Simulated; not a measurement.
**Magnetic state of CaMn2As2 from several starts**

A self-consistent run ends on one state, which hangs on the start. Several orders of CaMn2As2 are therefore started and their energies compared.

Main program and level: unnamed code; PBEsol; plane-wave spin-polarised DFT, collinear, default PAW files, self-consistent single point.

Most raw output is cut from this account.

**1. Starting point**

The structure is trigonal, space group P-3m1 (No. 164). The conventional cell has a = 4.000 Å, b = 4.000 Å, c = 6.996 Å, α = 90.00°, β = 90.00°, γ = 120.00°. Ca has 6 As at 2.99 Å nearest. Mn has 4 As at 2.41 to 2.44 Å nearest. Nearest to As lie 4 Mn at 2.41 to 2.44 Å and 3 Ca at 2.99 Å. Farther neighbours are not listed.

As a file:

```cif
data_structure
_symmetry_space_group_name_H-M 'P 1'
_symmetry_Int_Tables_number 1
_cell_length_a 4.0003
_cell_length_b 4.0003
_cell_length_c 6.9955
_cell_angle_alpha 90.000
_cell_angle_beta 90.000
_cell_angle_gamma 120.000
_cell_volume 96.95
loop_
_atom_site_label
_atom_site_type_symbol
_atom_site_fract_x
_atom_site_fract_y
_atom_site_fract_z
_atom_site_occupancy
Ca1 Ca 0.00000 0.00000 0.00000 1
Mn2 Mn 0.33333 0.66667 0.61587 1
Mn3 Mn 0.66667 0.33333 0.38413 1
As4 As 0.66667 0.33333 0.72910 1
As5 As 0.33333 0.66667 0.27090 1
```

**2. Run 1 (ferro ++)**

A self-consistent run from these starting moments shows which magnetic state they lead to.

All moments start parallel, the simplest order.

input.yaml

```yaml
crystal:
  lattice:
    - [4.0003377127, 0.0, 0.0]
    - [-2.0001688564, 3.4643940829, 0.0]
    - [0.0, 0.0, 6.995535]
  atoms:
    - { symbol: Ca, position: [0.0, 0.0, 0.0] }
    - { symbol: Mn, position: [0.33333333, 0.66666667, 0.615869], spin: 3.5 }
    - { symbol: Mn, position: [0.66666667, 0.33333333, 0.384131], spin: 3.5 }
    - { symbol: As, position: [0.66666667, 0.33333333, 0.729099] }
    - { symbol: As, position: [0.33333333, 0.66666667, 0.270901] }
magnetization:
  spin_polarized: true
kpoints:
  mp_grid: { grid: [10, 10, 6] }
hamiltonian:
  xc: pbesol
scf:
  occupations: { method: fermi_dirac, width: 0.1 }
  lower_state_search: "off"
checkpoint:
  write: ground.run
  compress: false
  write_wavefunctions: false
  write_every: 100000
```

Command:

```console
> dft run input.yaml --threads 8 --pin off --max-ram 15360MiB --backend cpu --events-out ev --progress --plain --runs-dir out
```

It took 10 s on 8 threads of Arm Neoverse N1, shared host; peak memory 0.8 GiB; 75 s of CPU time.

Site moment by atom:

| atom | site moment (μB) |
| --- | --- |
| Ca1 | 0.00 |
| Mn2 | 2.49 |
| Mn3 | 2.49 |
| As4 | -0.08 |
| As5 | -0.08 |

The run ends ferromagnetic, with moments up to 2.49 μB.

**3. Run 2 (antiferro +−)**

Now an order with opposed moments, at the same cutoff and smearing.

Edit input.yaml of step 2 so:

```diff
@@ -8,3 +8,3 @@
     - { symbol: Mn, position: [0.33333333, 0.66666667, 0.615869], spin: 3.5 }
-    - { symbol: Mn, position: [0.66666667, 0.33333333, 0.384131], spin: 3.5 }
+    - { symbol: Mn, position: [0.66666667, 0.33333333, 0.384131], spin: -3.5 }
     - { symbol: As, position: [0.66666667, 0.33333333, 0.729099] }
```

Run time: 22 s. Hardware: 8 threads; peak memory 0.8 GiB; 2.8 min of CPU time.

Site moment by atom:

| atom | site moment (μB) |
| --- | --- |
| Ca1 | 0.00 |
| Mn2 | 3.11 |
| Mn3 | -3.11 |
| As4 | -0.01 |
| As5 | 0.01 |

The run ends antiferromagnetic, with moments up to 3.11 μB, 73.5 meV an atom below the first run in free energy.

**4. Start 3: antiferro q=(0,1/2,0) +−−+**

Wavevectors q are in fractions of the reciprocal vectors of the first cell as typed.

The cell is doubled to 10 atoms to hold this order.

input.yaml, the sections that differ from step 3:

```yaml
crystal:
  lattice:
    - [4.0003377127, 0.0, 0.0]
    - [-4.0003377128, 6.9287881658, 0.0]
    - [0.0, 0.0, 6.995535]
  atoms:
    - { symbol: Ca, position: [0.0, 0.0, 0.0] }
    - { symbol: Ca, position: [0.0, 0.5, 0.0] }
    - { symbol: Mn, position: [0.33333333, 0.333333335, 0.615869], spin: 3.5 }
    - { symbol: Mn, position: [0.33333333, 0.833333335, 0.615869], spin: -3.5 }
    - { symbol: Mn, position: [0.66666667, 0.166666665, 0.384131], spin: -3.5 }
    - { symbol: Mn, position: [0.66666667, 0.666666665, 0.384131], spin: 3.5 }
    - { symbol: As, position: [0.66666667, 0.166666665, 0.729099] }
    - { symbol: As, position: [0.66666667, 0.666666665, 0.729099] }
    - { symbol: As, position: [0.33333333, 0.333333335, 0.270901] }
    - { symbol: As, position: [0.33333333, 0.833333335, 0.270901] }
kpoints:
  mp_grid: { grid: [10, 5, 6] }
# magnetization, hamiltonian, scf, checkpoint: as in step 3
```

Elapsed: 34 s, on 8 threads; peak memory 2.3 GiB.

Site moment by atom:

| atom | site moment (μB) |
| --- | --- |
| Ca1 | 0.00 |
| Ca2 | 0.00 |
| Mn3 | 3.10 |
| Mn4 | -3.10 |
| Mn5 | -3.10 |
| Mn6 | 3.10 |
| As7 | -0.01 |
| As8 | 0.01 |
| As9 | 0.01 |
| As10 | -0.01 |

The run ends antiferromagnetic, with moments up to 3.10 μB, 41.6 meV an atom below the first run in free energy.

**5. Start 4: antiferro q=(0,1/2,1/2) +−+−**

The density is converged from the given moments; the state reached depends on that start.

This order needs a doubled cell of 10 atoms.

This run holds the same structure in another cell (c 6.996 → 8.059 Å, α 90.0 → 60.2°, β 90.0 → 104.4°).

input.yaml, the sections that differ from step 4:

```yaml
crystal:
  lattice:
    - [4.0003377127, 0.0, 0.0]
    - [-4.0003377128, 6.9287881658, 0.0]
    - [-2.0001688564, 3.4643940829, 6.995535]
  atoms:
    - { symbol: Ca, position: [0.0, 0.0, 0.0] }
    - { symbol: Ca, position: [0.0, 0.5, 0.0] }
    - { symbol: Mn, position: [0.33333333, 0.025398835, 0.615869], spin: 3.5 }
    - { symbol: Mn, position: [0.33333333, 0.525398835, 0.615869], spin: -3.5 }
    - { symbol: Mn, position: [0.66666667, 0.974601165, 0.384131], spin: 3.5 }
    - { symbol: Mn, position: [0.66666667, 0.474601165, 0.384131], spin: -3.5 }
    - { symbol: As, position: [0.66666667, 0.802117165, 0.729099] }
    - { symbol: As, position: [0.66666667, 0.302117165, 0.729099] }
    - { symbol: As, position: [0.33333333, 0.197882835, 0.270901] }
    - { symbol: As, position: [0.33333333, 0.697882835, 0.270901] }
kpoints:
  mp_grid: { grid: [10, 10, 10] }
# magnetization, hamiltonian, scf, checkpoint: as in step 4
```

Run time: 82 s. Hardware: 8 threads; peak memory 5 GiB; 11 min of CPU time.

The run ends antiferromagnetic, with moments up to 2.87 μB, 18.6 meV an atom below the first run in free energy.

**6. Run 5 (antiferro q=(0,1/2,1/2) +−−+)**

The cell is doubled to 10 atoms to hold this order.

Edit input.yaml of step 5 so:

```diff
@@ -10,4 +10,4 @@
     - { symbol: Mn, position: [0.33333333, 0.525398835, 0.615869], spin: -3.5 }
-    - { symbol: Mn, position: [0.66666667, 0.974601165, 0.384131], spin: 3.5 }
-    - { symbol: Mn, position: [0.66666667, 0.474601165, 0.384131], spin: -3.5 }
+    - { symbol: Mn, position: [0.66666667, 0.974601165, 0.384131], spin: -3.5 }
+    - { symbol: Mn, position: [0.66666667, 0.474601165, 0.384131], spin: 3.5 }
     - { symbol: As, position: [0.66666667, 0.802117165, 0.729099] }
```

Elapsed: 1.7 min, on 8 threads; peak memory 5 GiB.

The run ends antiferromagnetic, with moments up to 3.12 μB, 45.0 meV an atom below the first run in free energy.

**7. Start 6: antiferro q=(0,0,1/2) +−−+**

The cell is doubled to 10 atoms to hold this order.

This run holds the same structure in another cell (b 8.001 → 4.000 Å, c 8.059 → 13.991 Å, α 60.2 → 90.0°, β 104.4 → 90.0°).

input.yaml, the sections that differ from step 6:

```yaml
crystal:
  lattice:
    - [4.0003377127, 0.0, 0.0]
    - [-2.0001688564, 3.4643940829, 0.0]
    - [0.0, 0.0, 13.99107]
  atoms:
    - { symbol: Ca, position: [0.0, 0.0, 0.0] }
    - { symbol: Ca, position: [0.0, 0.0, 0.5] }
    - { symbol: Mn, position: [0.33333333, 0.66666667, 0.3079345], spin: 3.5 }
    - { symbol: Mn, position: [0.33333333, 0.66666667, 0.8079345], spin: -3.5 }
    - { symbol: Mn, position: [0.66666667, 0.33333333, 0.1920655], spin: -3.5 }
    - { symbol: Mn, position: [0.66666667, 0.33333333, 0.6920655], spin: 3.5 }
    - { symbol: As, position: [0.66666667, 0.33333333, 0.3645495] }
    - { symbol: As, position: [0.66666667, 0.33333333, 0.8645495] }
    - { symbol: As, position: [0.33333333, 0.66666667, 0.1354505] }
    - { symbol: As, position: [0.33333333, 0.66666667, 0.6354505] }
kpoints:
  mp_grid: { grid: [10, 10, 3] }
# magnetization, hamiltonian, scf, checkpoint: as in step 6
```

The job ended after 13 s (8 threads; peak memory 1.6 GiB).

The run ends antiferromagnetic, with moments up to 3.11 μB, 67.6 meV an atom below the first run in free energy.

**8. Energies of the orders**

Lowest of the starts tried; no proof of the ground state. Ranking, by row:

| typed order | final state | order kept | energy over the lowest (meV an atom) | energy (meV a magnetic atom) | largest moment (μB) | net moment (μB a cell) | atoms |
| --- | --- | --- | --- | --- | --- | --- | --- |
| antiferro +- | antiferromagnetic | yes | 0 | 0 | 3.11 | 0 | 5 |
| antiferro q=(0,0,1/2) +--+ | antiferromagnetic | yes | 5.974 | 14.94 | 3.114 | 0 | 10 |
| antiferro q=(0,1/2,1/2) +--+ | antiferromagnetic | yes | 28.58 | 71.46 | 3.118 | 0 | 10 |
| antiferro q=(0,1/2,0) +--+ | antiferromagnetic | yes | 31.98 | 79.94 | 3.104 | 0 | 10 |
| antiferro q=(0,1/2,1/2) +-+- | antiferromagnetic | yes | 54.98 | 137.4 | 2.869 | 0 | 10 |
| ferro ++ | ferromagnetic | yes | 73.55 | 183.9 | 2.487 | 5.179 | 5 |

**9. Do the couplings give these energies?**

Couplings from a run on the lowest state (constrained moments), the nearest shells, then any above a tenth of the largest J:

| pair | distance (Å) | mean J (meV) | range within the shell (meV) |
| --- | --- | --- | --- |
| Mn–Mn | 2.82 | -35.6 | 0 |
| Mn–Mn | 4.00 | -10.2 | 0 |
| Mn–Mn | 4.90 | -1.85 | 0 |
| Mn–Mn | 5.85 | -0.843 | 0 |
| Mn–Mn | 6.32 | -0.690 | 0 |
| Mn–Mn | 6.93 | -0.197 | 0 |
| Mn–Mn | 7.00 | -0.0531 | 0 |
| Mn–Mn | 7.09 | -1.96 | 0 |

With E = −Σ J e·e over ordered pairs, summed pair by pair out to 11.66 Å, the orders cost (meV a magnetic atom):

| typed order | self-consistent | from the couplings |
| --- | --- | --- |
| antiferro +- | 0.0 | 0.0 |
| antiferro q=(0,0,1/2) +--+ | 14.9 | 14.5 |
| antiferro q=(0,1/2,1/2) +--+ | 71.5 | 5.4 |
| antiferro q=(0,1/2,0) +--+ | 79.9 | 9.3 |
| antiferro q=(0,1/2,1/2) +-+- | 137.4 | 71.8 |
| ferro ++ | 183.9 | 248.1 |

**10. What came out**

- lowest state found: antiferromagnetic (typed antiferro +−)
- largest site moment in that state: 3.11 μB
- net moment a cell in that state: 0 μB
- next state: antiferromagnetic, 14.9 meV a magnetic atom higher

**Reading.** Of the runs that finished, the antiferromagnetic state from the start «antiferro +−» lies lowest, with moments up to 3.11 μB, 15 meV a magnetic atom below the next, another antiferromagnetic state. A coupling run on the lowest state with moments reads a negative rotation (-4.1 meV a cell at q = (0.08, 0.17, 0.00) of its cell, a point of a coarse mesh), so another order, collinear or not, may lie lower; for orders in the ranking the self-consistent energies outweigh this reading. The couplings rank the orders otherwise than the self-consistent runs; why was not tested.

Caveats: The k meshes of the cells are not all equivalent, which blurs small differences. Only free energies at a smearing of 0.1 eV are compared; with states at the Fermi level the differences shift at zero width. Only 6 distinct end states were reached, which is no proof of the ground state: further patterns and wavevectors are not in the ranking. The cell is a computed entry of a database, at its computed volume; whether it is the phase that this substance takes at low temperature was not checked, so the results belong to this structure alone. The program's own search for lower states was off in the run that this rests on.

[Logs and program files are shortened in this print: banners, set-up blocks, solver, clock and traceback lines can be left out without a mark of their own.]

[Logs are printed without paths, hosts, clocks, repeated set-up lines and the standing remarks that a program may print on its own settings, such as how far it seeks lower states.]

[Hosts, paths, dates, database ids (printed as entryN), source tags and the programs' standing remarks are cut or masked in the printed files.]

[Where a cell is said to come from a database of computed structures, the database is the Materials Project.]
